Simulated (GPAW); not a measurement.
# As: what the settings do to the optical spectrum, part 2 of 2

Aim: to see which settings the spectrum of As depends on, and what each costs. The cell comes from an older database entry, whose edges can differ from later determinations, mostly by under a per cent.

GPAW 26.7.0; DFT, PBE, plane-wave PAW (GPAW data sets), scalar-relativistic, RPA, optical limit.

So far. Step 2 (Ground state): There are states at the Fermi level within the smearing, so the occupations stay smeared and the carriers get a Drude term. Step 5 (Broadening, 0.5 eV): The conductivity's main peak above 1 eV goes from 3.13 to 3.04 eV and the centre of weight of the strongest loss peak stays at 19.0 eV, at about the same cost with the bands' step included (this step alone took 54 s, against 65 s). The two runs hold different numbers of directions, so their times don't compare closely.

The database entry behind the starting cell differs from later determinations by our own check (old inner coordinate), so it need not match the best structure at ambient conditions.

**7. Coarser mesh, 10×10×10**

A change of the response mesh tests the sum over the zone.

This step: DFT, PBE, plane-wave PAW (GPAW data sets), scalar-relativistic, bands at fixed density (GPAW 26.7.0).

The input, nscf.py:

```python
from ase.dft.bandgap import bandgap
from gpaw import GPAW, FermiDirac

calc = GPAW('gs.gpw').fixed_density(kpts={'size': (10, 10, 10), 'gamma': True}, nbands=34, convergence={'bands': 28},
                                    occupations=FermiDirac(0.05), txt='nscf.txt')
print('gap (eV)', bandgap(calc, output=None)[0])
print('direct gap (eV)', bandgap(calc, direct=True, output=None)[0])
print('top band over the Fermi level (eV)', min(calc.get_eigenvalues(kpt=k)[27] for k in range(len(calc.get_ibz_k_points()))) - calc.get_fermi_level())
calc.write('full.gpw', mode='all')
```

Launch:

```
OMP_NUM_THREADS=1 python nscf.py
```

Numbers of over 12 decimals in the logs are rounded to 6 here.

The program printed:

```text
Diagonalizing LCAO Hamiltonian
Converting LCAO to pw mode
convergence criteria:
- Maximum integral of absolute [eigenst]ate change: 4e-08 eV^2 / valence electron
maximum number of iterations: 150

SCF iterations
|iter     |      energy | eigst |  dens |
|iter:   1||             | +3.44 |       |
|iter:   2||             | +1.83 |       |
|iter:   3||             | -0.10 |       |
[...]
|iter:   9||             | -6.52 |       |
|iter:  10||             | -7.19 |       |
|iter:  11||             | -7.69c|       |
SCF steps: 11
  __  _  _
 | _ |_)|_||  |
 |__||  | ||/\| - 26.7.0

Versions:
  Python: 3.12.14
  ASE:    3.29.0
  Numpy:  2.5.5
  Scipy:  1.18.1
  Libxc:  7.0.0

Input parameters:
  mode=PW(ecut=450.000000),
  convergence={'bands': 28},
  gpts=array([21, 21, 21]),
  kpts=MonkhorstPack(size=(10, 10, 10), gamma=True),
  maxiter=150,
  nbands=34,
  occupations=Occupations(name='fermi-dirac', width=0.05, fixmagmom=False),
  parallel={},
  xc=XC(name='PBE')

--- standard output ---
gap (eV) 0.0
direct gap (eV) 0.0
top band over the Fermi level (eV) 27.474655
```

Elapsed: 91 s, on 1 thread of Intel Xeon Platinum 8375C at 2.90GHz (Ice Lake), shared host; peak memory 0.22 GiB.

**8. Dielectric function on the coarser mesh, 10×10×10**

The spectrum is a sum over the zone, so the mesh is the first thing to converge.

This step: DFT, PBE, plane-wave PAW (GPAW data sets), scalar-relativistic, RPA, optical limit (GPAW 26.7.0).

The input, df.py:

```python
from gpaw.response.df import DielectricFunction

df = DielectricFunction('full.gpw', frequencies={'type': 'nonlinear', 'domega0': 0.03, 'omega2': 8},
                        ecut=30,
                        eta=0.2,
                        nbands=28,
                        rate=0.2,
                        txt='df.txt')
for direction in ['x']:
    df.get_dielectric_function(xc='RPA', direction=direction, filename=f'df_{direction}.csv')
```

Launch:

```
OMP_NUM_THREADS=1 python df.py
```

The program printed:

```text
Using integrator: PointIntegrator
NonLinearFrequencyDescriptor(from 0.000 to 48.339 eV, 461 points)
Nonperiodic BCs:  [False False False]
Using integrator: PointIntegrator
NonLinearFrequencyDescriptor(from 0.000 to 48.339 eV, 461 points)
Nonperiodic BCs:  [False False False]
Using integrator: PointIntegrator

Calculating chi0 body with:
    Ground state adapter containing:
    Number of spins: 1
    Number of kpoints: 1000
    Number of irreducible kpoints: 116
    Number of completely occupied states: 4
    Number of partially occupied states: 7

[...]
Integral kind: spectral function wings

Calculating drude chi0 with:
    Number of frequency points:461
    Plasma frequency decay rate: 0.2 eV

    Ground state adapter containing:
    Number of spins: 1
    Number of kpoints: 1000
    Number of irreducible kpoints: 116
    Number of completely occupied states: 4
    Number of partially occupied states: 7

Symmetries of q_c:
    Direct symmetries (Uq -> q): 12
    Indirect symmetries (TUq -> q): 0
In total 12 allowed symmetries.

116 groups of equivalent kpoints. 88.4% reduction.

Integral kind: intraband
Plasma frequency:
[[1.74+0.j 0.  -0.j 0.  -0.j]
 [0.  -0.j 1.74+0.j 0.  +0.j]
 [0.  +0.j 0.  +0.j 3.54+0.j]]
```

Wall time 14 s (1 thread); peak memory 0.18 GiB.

Read-outs, printed or worked out from the files:

- centre of weight of the strongest loss peak in the window: 18.44 eV

The sum runs over mesh points 0.20 Å⁻¹ apart with no interpolation, so peaks are partly noise of the mesh, and the Drude plasma energy, a sum over the Fermi surface, isn't converged.

The Im ε has structure finer than the step of the table below, so its rows give means over 1 eV, whole bins alone (the curve runs from 0.619 to 25.0 eV). Peaks (eV: height): dielectric function on the coarser mesh, 10×10×10 0.7: 32.9, 1.8: 44.6.

The runs together. Im ε against photon energy; means over each step:

```
photon energy (eV)  base run  dielectric function on the coarser mesh, 10×10×10
                 2      29.8                                               32.8
                 3      23.5                                               21.0
                 4      12.6                                               13.2
                 5      8.50                                               8.29
                 6      6.02                                               5.89
                 7      2.75                                               2.76
                 8      2.01                                               2.00
                 9      2.18                                               2.16
                10      1.62                                               1.63
                11      1.14                                               1.12
                12     0.891                                              0.901
                13     0.681                                              0.665
                14     0.527                                              0.541
                15     0.474                                              0.466
                16     0.418                                              0.406
                17     0.393                                              0.408
                18     0.424                                              0.411
                19     0.360                                              0.360
                20     0.305                                              0.309
                21     0.268                                              0.267
                22     0.187                                              0.180
                23     0.151                                              0.157
                24     0.123                                              0.122
```

The centre of weight of the strongest loss peak goes from 19.0 to 18.4 eV, in 28 % of the base run's time with the bands' step included (this step alone took 14 s, against 65 s). The two runs hold different numbers of directions, so their times don't compare closely.

**9. The ladder**

Missteps, static runs and runs along another axis are left out of this table.

Times include the step that made the bands; memory is that of the last step alone.

Times are for 1 thread of Intel Xeon Platinum 8375C at 2.90GHz (Ice Lake), shared host. Results by setting:

```
no.                                                                  run  centre of weight of the strongest loss peak in the window (eV)     time  memory (GiB)
  1                                             dielectric function, RPA                                                           19.03  6.2 min          0.21
  2                                                   broadening, 0.5 eV                                                           19.01    6 min          0.21
  3  dielectric function on the coarser mesh, 10×10×10 (k not converged)                                                           18.44  1.7 min          0.18
```

**10. Outcome**

```yaml
main_peak_of_the_optical_conductivity_above_1_ev_first_axis: 3.13 eV
centre_of_weight_of_the_strongest_loss_peak_in_the_window_first_axis: 19.0 eV
```

In words: The centre of weight of the loss peak moves most in “dielectric function on the coarser mesh, 10×10×10” (-3 %). It changes by under 1 % in “broadening, 0.5 eV”. The carriers' damping of 0.2 eV is typed, not computed; it shapes the response at the lowest energies. The sum runs over mesh points, so small or evenly spaced maxima can still be ripples of the mesh. GPAW's carrier term has the form −ωp²/(ω + i·rate)², which damps like twice the rate and fails at low energy, so the curves leave the lowest energies out.

[Machine, clock and banner lines and Python warnings are left out of the logs.]

[Logs are printed without paths, hosts, clocks, repeated set-up lines and the standing remarks that a program may print on its own settings, such as how far it seeks lower states.]

[Hosts, paths, dates, database ids (printed as entryN), source tags and the programs' standing remarks are cut or masked in the printed files.]
